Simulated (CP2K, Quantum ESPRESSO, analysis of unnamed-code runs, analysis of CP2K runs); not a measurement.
# BaF2 (Fm-3m):Ba_F, a ladder of methods on one cell (CP2K), part 2 of 2

We place the charge-transition levels of Ba_F in BaF2 (Fm-3m) with atom-centred orbitals, then repeat the energies at other levels of method to see what holds. Model: a cell of 96 host atoms with 1 F taken out and 1 Ba put in.

CP2K 2026.2; CP2K Gaussian and plane waves DFT, PBEsol, SR-DZVP basis, GTH potentials; charged supercells in a uniform background, point-charge correction with alignment at far sites; energies and band edges count from a defect-free reference that was run again at each level.

So far. Step 2 (Band edges): The gap at this level is 6.73 eV.

## (3) Relaxing each charge state (continued)

Level of this step: CP2K Gaussian and plane waves DFT, PBEsol, SR-DZVP basis, GTH potentials; relaxation of all atoms of a defect supercell at fixed charge in a uniform background (CP2K).

Energies on the run's own zero. States near gap, by row:

| spin | k | band | energy (eV) | filled by count |
| --- | --- | --- | --- | --- |
| both | 0 | 380 | 1.994 | 1 |
| both | 0 | 381 | 2.003 | 1 |
| both | 0 | 382 | 2.028 | 1 |
| both | 0 | 383 | 2.031 | 1 |
| both | 0 | 384 | 2.036 | 1 |
| both | 0 | 385 | 8.457 | 0 |
| both | 0 | 386 | 8.549 | 0 |
| both | 0 | 387 | 8.568 | 0 |
| both | 0 | 388 | 8.576 | 0 |

The states that were run, at the zone centre alone, on 1 thread of AMD EPYC 9R45, shared host:

| charge | moment (μB) | outcome | structures computed | largest displacement of a host atom from its site (Å) | lowest empty less highest filled level (eV) |
| --- | --- | --- | --- | --- | --- |
| 0 | 1 | crashed | - | - | - |
| +2 | 1 | crashed | - | - | - |
| +3 | 0 | converged | 33 | 0.65 | 6.42 |
| +1 | 0 | converged | 51 | 0.66 | 0.34 |

Against the host's sites the lattice moves most at charge +1 (0.66 Å); the smallest move among the states is 0.65 Å.

## (4) Corrections and levels

A charged cell interacts with its images and the background. The point-charge term, screened by the static dielectric constant, takes that out, and the potential far from the defect is aligned with the host's. Chemical potentials: Ba (bcc) and F (F2 molecule), run alike.

By state, in eV; the first energy still holds the atoms taken out or put in:

| charge | moment (μB) | energy over the host, electrons at the valence top | point-charge term | potential shift at far sites | its spread | correction |
| --- | --- | --- | --- | --- | --- | --- |
| +1 | 0 | -30.425 | 0.201 | 0.166 | 0.206 | 0.366 |
| +3 | 0 | -43.754 | 1.805 | 0.090 | 0.216 | 2.075 |

Potentials at atomic sites for charge +1, some of the atoms; distances and the model charge refer to the site on which the defect was built:

| atom | distance from that site (Å) | potential less the host's (eV) | point-charge model (eV) |
| --- | --- | --- | --- |
| F31 | 2.667 | 0.144 | -0.274 |
| Ba27 | 3.282 | -0.237 | -0.154 |
| F58 | 4.495 | 0.022 | -0.027 |
| Ba4 | 5.155 | 0.177 | 0.006 |
| F5 | 5.371 | 0.135 | 0.027 |
| Ba49 | 6.832 | 0.306 | 0.069 |
| Ba25 | 6.875 | 0.271 | 0.070 |
| F19 | 6.941 | 0.423 | 0.051 |
| F94 | 7.569 | 0.253 | 0.074 |
| Ba76 | 8.075 | 0.350 | 0.098 |
| F42 | 9.307 | -0.124 | 0.098 |

Over the charge states the far sites scatter by a standard deviation of up to 0.22 eV about the model, a measure of how poorly the alignment is known.

Limit set by the element alone; other compounds of these elements are not counted. Chemical potentials from the elements' reference states: Ba 0.00 eV, F -5.94 eV. Formation energy by charge state (Ba-rich; gap 6.73 eV):

| charge | at valence top (eV) | at conduction bottom (eV) | correction included (eV) |
| --- | --- | --- | --- |
| +3 | -11.50 | 8.68 | 2.08 |
| +1 | 0.12 | 6.85 | 0.37 |

(Fermi level (eV), lowest formation energy (eV)): (0.00, -11.50), (0.61, -9.66), (1.22, -7.83), (1.83, -6.00), (2.44, -4.16), (3.05, -2.33), (3.67, -0.48), (4.28, 1.35), (4.89, 3.18), (5.50, 5.02), (6.11, 6.24), (6.73, 6.85)

Limit set by the element alone; other compounds of these elements are not counted. Chemical potentials from the elements' reference states: F 0.00 eV, Ba -11.88 eV. Formation energy by charge state (F-rich; gap 6.73 eV):

| charge | at valence top (eV) | at conduction bottom (eV) | correction included (eV) |
| --- | --- | --- | --- |
| +3 | 6.32 | 26.50 | 2.08 |
| +1 | 17.94 | 24.67 | 0.37 |

| Fermi level (eV) | lowest formation energy (eV) |
| --- | --- |
| 0.00 | 6.32 |
| 0.61 | 8.15 |
| 1.22 | 9.99 |
| 1.83 | 11.82 |
| 2.44 | 13.65 |
| 3.05 | 15.48 |
| 3.67 | 17.33 |
| 4.28 | 19.17 |
| 4.89 | 21.00 |
| 5.50 | 22.83 |
| 6.11 | 24.06 |
| 6.73 | 24.67 |

So at this level: (+3/+1) at 5.81 eV (6.66 without the correction), in a gap of 6.73 eV. Before or after the correction (+3/+1) lies near a band edge or past it: the carrier may then sit in a band, where the correction doesn't apply, so this need not be the level of a bound state. Charge +2 was not obtained, so a level that spans it is only the mean of those that it hides. At the zone centre alone a defect band is sampled at one point, which in cells of this size can move these levels by tenths of an eV or more.

## (5) CP2K, HSE06, UZH-DZVP, ADMM, Γ

PBEsol makes the gap too small and spreads bound carriers. HSE06 mixes in exact exchange, which the auxiliary density matrix method (ADMM) makes affordable here, with the basis and potentials made for hybrids (UZH-DZVP); a short PBE run supplies the starting orbitals and screens the integrals. The structures are kept, so only the electrons respond.

Contents of defect.inp:

```
&GLOBAL
  PROJECT defect
  RUN_TYPE ENERGY
  PRINT_LEVEL LOW
&END GLOBAL
&FORCE_EVAL
  METHOD QS
  &DFT
    BASIS_SET_FILE_NAME BASIS_MOLOPT_UZH
    BASIS_SET_FILE_NAME BASIS_ADMM_UZH
    POTENTIAL_FILE_NAME POTENTIAL_UZH
    CHARGE 3
    &AUXILIARY_DENSITY_MATRIX_METHOD
      ADMM_TYPE ADMM2
      EXCH_CORRECTION_FUNC PBEX
    &END AUXILIARY_DENSITY_MATRIX_METHOD
    WFN_RESTART_FILE_NAME start-RESTART.wfn
    &MGRID
      CUTOFF 500
      REL_CUTOFF 45
      NGRIDS 5
    &END MGRID
    &QS
      METHOD GPW
      MIN_PAIR_LIST_RADIUS -1
      EPS_DEFAULT 1.0E-10
    &END QS
    &SCF
      SCF_GUESS RESTART
      EPS_SCF 1.0E-6
      MAX_SCF 16
      &OT ON
        MINIMIZER DIIS
        PRECONDITIONER FULL_SINGLE_INVERSE
        ENERGY_GAP 0.001
      &END OT
      &OUTER_SCF ON
        EPS_SCF 1.0E-6
        MAX_SCF 12
      &END OUTER_SCF
    &END SCF
    &XC
      &XC_FUNCTIONAL
        &HYB_GGA_XC_HSE06
        &END HYB_GGA_XC_HSE06
      &END XC_FUNCTIONAL
      &HF
        FRACTION 0.25
        &SCREENING
          EPS_SCHWARZ 1.0E-6
          SCREEN_ON_INITIAL_P T
        &END SCREENING
        &MEMORY
          MAX_MEMORY 1265
        &END MEMORY
        &INTERACTION_POTENTIAL
          POTENTIAL_TYPE SHORTRANGE
          OMEGA 0.11
        &END INTERACTION_POTENTIAL
      &END HF
    &END XC
    &PRINT
      &MULLIKEN ON
        &EACH
          QS_SCF 0
          GEO_OPT 0
          CELL_OPT 0
          MD 0
        &END EACH
        ADD_LAST NUMERIC
      &END MULLIKEN
      &MO_CUBES ON
        NHOMO 8
        NLUMO 5
        WRITE_CUBE F
        &EACH
          QS_SCF 0
          GEO_OPT 0
          CELL_OPT 0
          MD 0
        &END EACH
        ADD_LAST NUMERIC
      &END MO_CUBES
      &E_DENSITY_CUBE ON
        STRIDE 2 2 2
        &EACH
          QS_SCF 0
          GEO_OPT 0
          CELL_OPT 0
          MD 0
        &END EACH
        ADD_LAST NUMERIC
      &END E_DENSITY_CUBE
      &V_HARTREE_CUBE ON
        STRIDE 2 2 2
        &EACH
          QS_SCF 0
          GEO_OPT 0
          CELL_OPT 0
          MD 0
        &END EACH
        ADD_LAST NUMERIC
      &END V_HARTREE_CUBE
    &END PRINT
  &END DFT
  &SUBSYS
    &CELL
      A 12.4514616000 0.0000000000 0.0000000000
      B 0.0000000000 12.4514616000 0.0000000000
      C 0.0000000000 0.0000000000 12.4514616000
      PERIODIC XYZ
    &END CELL
    &COORD
      Ba  -0.0169280000 -0.0055080000 0.0051180000
      Ba  -0.0324660000 3.0892120000 3.0967250000
[... 4 atom lines left out ...]
      F   4.6985870000 2.0780700000 4.6412450000
      F   4.6365410000 4.7023500000 2.0759340000
[... 3 atom lines left out ...]
      Ba  4.6495610000 4.6830480000 4.6462050000
[... 7 atom lines left out ...]
      F   4.6384950000 4.6386210000 7.2602900000
[... 10 atom lines left out ...]
      F   4.6579690000 7.2442860000 4.6583320000
[... 22 atom lines left out ...]
      F   7.2600480000 4.7004060000 4.7016520000
[... 41 atom lines left out ...]
      F   10.8645050000 10.8620650000 10.9267510000
    &END COORD
    &KIND Ba
      BASIS_SET DZVP-MOLOPT-PBE0-GTH-q10
      POTENTIAL GTH-PBE0-q10
      BASIS_SET AUX_FIT admm-dz-q10
    &END KIND
    &KIND F
      BASIS_SET DZVP-MOLOPT-PBE0-GTH-q7
      POTENTIAL GTH-PBE0-q7
      BASIS_SET AUX_FIT admm-dz-q7
    &END KIND
    &PRINT
      &ATOMIC_COORDINATES ON
      &END ATOMIC_COORDINATES
      &CELL ON
      &END CELL
    &END PRINT
  &END SUBSYS
  &PRINT
    &FORCES ON
    &END FORCES
  &END PRINT
&END FORCE_EVAL
```

Contents of start.inp:

```
&GLOBAL
  PROJECT start
  RUN_TYPE ENERGY
  PRINT_LEVEL LOW
&END GLOBAL
&FORCE_EVAL
  METHOD QS
  &DFT
    BASIS_SET_FILE_NAME BASIS_MOLOPT_UZH
    BASIS_SET_FILE_NAME BASIS_ADMM_UZH
    POTENTIAL_FILE_NAME POTENTIAL_UZH
    CHARGE 3
    &MGRID
      CUTOFF 500
      REL_CUTOFF 45
      NGRIDS 5
    &END MGRID
    &QS
      METHOD GPW
      EPS_DEFAULT 1.0E-10
    &END QS
    &SCF
      SCF_GUESS ATOMIC
      EPS_SCF 1.0E-4
      MAX_SCF 16
      &OT ON
        MINIMIZER DIIS
        PRECONDITIONER FULL_ALL
        ENERGY_GAP 0.001
      &END OT
      &OUTER_SCF ON
        EPS_SCF 1.0E-4
        MAX_SCF 12
      &END OUTER_SCF
    &END SCF
    &XC
      &XC_FUNCTIONAL PBE
      &END XC_FUNCTIONAL
    &END XC
    &PRINT
      &MULLIKEN ON
        &EACH
          QS_SCF 0
          GEO_OPT 0
          CELL_OPT 0
          MD 0
        &END EACH
        ADD_LAST NUMERIC
      &END MULLIKEN
      &MO_CUBES ON
        NHOMO 8
        NLUMO 5
        WRITE_CUBE F
        &EACH
          QS_SCF 0
          GEO_OPT 0
          CELL_OPT 0
          MD 0
        &END EACH
        ADD_LAST NUMERIC
      &END MO_CUBES
    &END PRINT
  &END DFT
  &SUBSYS
    &CELL
      A 12.4514616000 0.0000000000 0.0000000000
      B 0.0000000000 12.4514616000 0.0000000000
      C 0.0000000000 0.0000000000 12.4514616000
      PERIODIC XYZ
    &END CELL
    &COORD
      Ba  -0.0169280000 -0.0055080000 0.0051180000
      Ba  -0.0324660000 3.0892120000 3.0967250000
[... 4 atom lines left out ...]
      F   4.6985870000 2.0780700000 4.6412450000
      F   4.6365410000 4.7023500000 2.0759340000
[... 3 atom lines left out ...]
      Ba  4.6495610000 4.6830480000 4.6462050000
[... 7 atom lines left out ...]
      F   4.6384950000 4.6386210000 7.2602900000
[... 10 atom lines left out ...]
      F   4.6579690000 7.2442860000 4.6583320000
[... 22 atom lines left out ...]
      F   7.2600480000 4.7004060000 4.7016520000
[... 41 atom lines left out ...]
      F   10.8645050000 10.8620650000 10.9267510000
    &END COORD
    &KIND Ba
      BASIS_SET DZVP-MOLOPT-PBE0-GTH-q10
      POTENTIAL GTH-PBE0-q10
    &END KIND
    &KIND F
      BASIS_SET DZVP-MOLOPT-PBE0-GTH-q7
      POTENTIAL GTH-PBE0-q7
    &END KIND
    &PRINT
      &ATOMIC_COORDINATES ON
      &END ATOMIC_COORDINATES
      &CELL ON
      &END CELL
    &END PRINT
  &END SUBSYS
  &PRINT
    &FORCES ON
    &END FORCES
  &END PRINT
&END FORCE_EVAL
```

Run with:

```console
$ OMP_NUM_THREADS=1 cp2k.psmp -i start.inp -o start.out
$ OMP_NUM_THREADS=1 cp2k.psmp -i defect.inp -o defect.out
```

Numbers of over 12 decimals in the logs are rounded to 6 here.

The program printed:

```text
CP2K| version string:                                       CP2K version 2026.2
 CP2K| Input file name                                                defect.inp

[...]
GLOBAL| Basis set file name                                    BASIS_MOLOPT_UZH
 GLOBAL| Potential file name                                       POTENTIAL_UZH
[...]
GLOBAL| Project name                                                     defect
 GLOBAL| Run type                                                         ENERGY
[...]
GLOBAL| Total number of message passing processes                             1
 GLOBAL| Number of threads for this process                                    1
[...]
CELL| Volume [angstrom^3]:                                          1930.460860
 CELL| Vector a [angstrom]:      12.451     0.000     0.000   |a| =    12.451462
 CELL| Vector b [angstrom]:       0.000    12.451     0.000   |b| =    12.451462
 CELL| Vector c [angstrom]:       0.000     0.000    12.451   |c| =    12.451462
 CELL| Angle (b,c), alpha [degree]:                                    90.000000
 CELL| Angle (a,c), beta  [degree]:                                    90.000000
 CELL| Angle (a,b), gamma [degree]:                                    90.000000
 CELL| Numerically orthorhombic:                                             YES
 CELL| Periodicity                                                           XYZ

[...]
TOTAL NUMBERS AND MAXIMUM NUMBERS

  Total number of            - Atomic kinds:                                   2
                             - Atoms:                                         96
                             - Shell sets:                                    96
[...]
Hartree-Fock Exchange energy:                               -78.797955

  Total energy:                                             -2373.583659

  outer SCF iter =    1 RMS gradient =   0.67E-06 energy =      -2373.5836590293
  outer SCF loop converged in   1 iterations or    8 steps

 The electron density is written in Cube    file format to the file:

 defect-ELECTRON_DENSITY-1_0.cube

 !-----------------------------------------------------------------------------!
                     Mulliken Population Analysis

 #  Atom  Element  Kind  Atomic population                           Net charge
       1     Ba       1          8.348179                              1.651821
       2     Ba       1          8.345844                              1.654156
       3     Ba       1          8.347771                              1.652229
[...]
95     F        2          7.807317                             -0.807317
      96     F        2          7.811205                             -0.811205
 # Total charge                            768.000000                  3.000000

 !-----------------------------------------------------------------------------!

  Eigenvalues of the occupied subspace spin            1
 ---------------------------------------------
      -0.93140751     -0.88842018     -0.88766935     -0.88715823
      -0.88589722     -0.86613225     -0.86344751     -0.86238495
      -0.86204548     -0.86190220     -0.86155625     -0.85972728
[...]
0.02316233      0.02386651      0.02400479      0.02420191
 Fermi Energy [eV] :    0.658567

  Using OT eigensolver for additional unoccupied orbitals spin            1
  Lowest Eigenvalues of the unoccupied subspace spin            1
 -----------------------------------------------------
 OT| Eigensolver reached convergence in 125 iterations
       0.30296811      0.30354411      0.30390344      0.32964611
       0.33309639

 HOMO - LUMO gap [eV] :    7.585614

 ENERGY| Total FORCE_EVAL ( QS ) energy [hartree]          -2373.583659
```

Hardware: 1 thread of AMD EPYC 9R45, shared host.

By state, in eV; the first energy still holds the atoms taken out or put in:

| charge | moment (μB) | energy over the host, electrons at the valence top | point-charge term | potential shift at far sites | its spread | correction |
| --- | --- | --- | --- | --- | --- | --- |
| +1 | 0 | -31.760 | 0.201 | 0.134 | 0.217 | 0.335 |
| +3 | 0 | -47.626 | 1.805 | 0.114 | 0.216 | 2.148 |

Against the first level the gap goes from 6.73 to 8.66 eV, and the level that moves most, (+3/+1), from 5.81 to 7.03 eV; counted from the conduction bottom it moves by 0.72 eV, so it follows the conduction band more closely, by this count alone (no common zero is set between the two levels of method).

## (6) Side by side

Gap and levels in eV, each above its own valence top:

| level of method | gap | (+3/+1) | runs |
| --- | --- | --- | --- |
| CP2K, PBEsol, SR-DZVP, Γ | 6.73 | 5.81 | relaxations |
| CP2K, HSE06, UZH-DZVP, ADMM, Γ | 8.66 | 7.03 | single points |

## (7) Outcome

| Item | Value |
| --- | --- |
| gap of the host (CP2K, PBEsol) | 6.73 eV |
| gap with HSE06 | 8.66 eV |
| level (plus 3/plus 1), CP2K, PBEsol, SR-DZVP, Γ | 5.81 eV above the valence top, near a band edge before or after the correction |
| level (plus 3/plus 1), CP2K, HSE06, UZH-DZVP, ADMM, Γ | 7.03 eV above the valence top |

At the level trusted most (CP2K, HSE06, UZH-DZVP, ADMM, Γ) the charge changes at 7.03 eV (+3/+1) above the valence top, in a gap of 8.66 eV. Charge +2 was not obtained at that level, so a level that spans it is only the mean of the two that it hides, and no sign that this charge is unstable. HSE06, with its own basis and potentials, opens the gap by 1.94 eV, and the levels move by 1.22 eV against the valence top; a relaxation under the hybrid, not done here, would move them further. CP2K warns that the screened exchange reaches further than half the cell and that total energies may suffer; neither this nor the small auxiliary basis was tested against a larger cell or plane waves, so the hybrid's gap and levels are rough. Not obtained: charge 0 with moment 1 μB (crashed) and charge +2 with moment 1 μB (crashed). The formation energy turns negative for some Fermi levels (Ba-rich), which would push the Fermi level away from there. Only the charges +1 and +3 were placed; others may be stable too. With its standard share of exact exchange, a screened hybrid still makes the gap of so wide-gap an insulator too small, which bears on the distance of the levels from both edges. Limits: sampling at the zone centre alone can move energies of charged and open-shell states by tenths of an eV or more in cells of this size; where a gas molecule sets a chemical potential or the host's formation energy, its binding is uncorrected; spin–orbit coupling, which can matter with heavy atoms, is left out.

[Logs are printed without paths, hosts, clocks, repeated set-up lines and the standing remarks that a program may print on its own settings, such as how far it seeks lower states.]

[Hosts, paths, dates, database ids (printed as entryN), source tags and the programs' standing remarks are cut or masked in the printed files.]

[For some hosts the program warned that the k-mesh of the response run may be too coarse for force constants and the static dielectric constant; such warnings are not shown here.]

[Charge tables in the logs are Mulliken or Hirshfeld populations, whose sizes and signs can differ; where basis functions stand at a vacancy, SIESTA counts their charge against the missing atom's valence.]

[In relaxation paths of CP2K, step 0 can be the structure after the first move, since the trajectory file begins there, and the last row can be the final structure solved once more.]

[This study's Quantum ESPRESSO runs used version 7.5.]
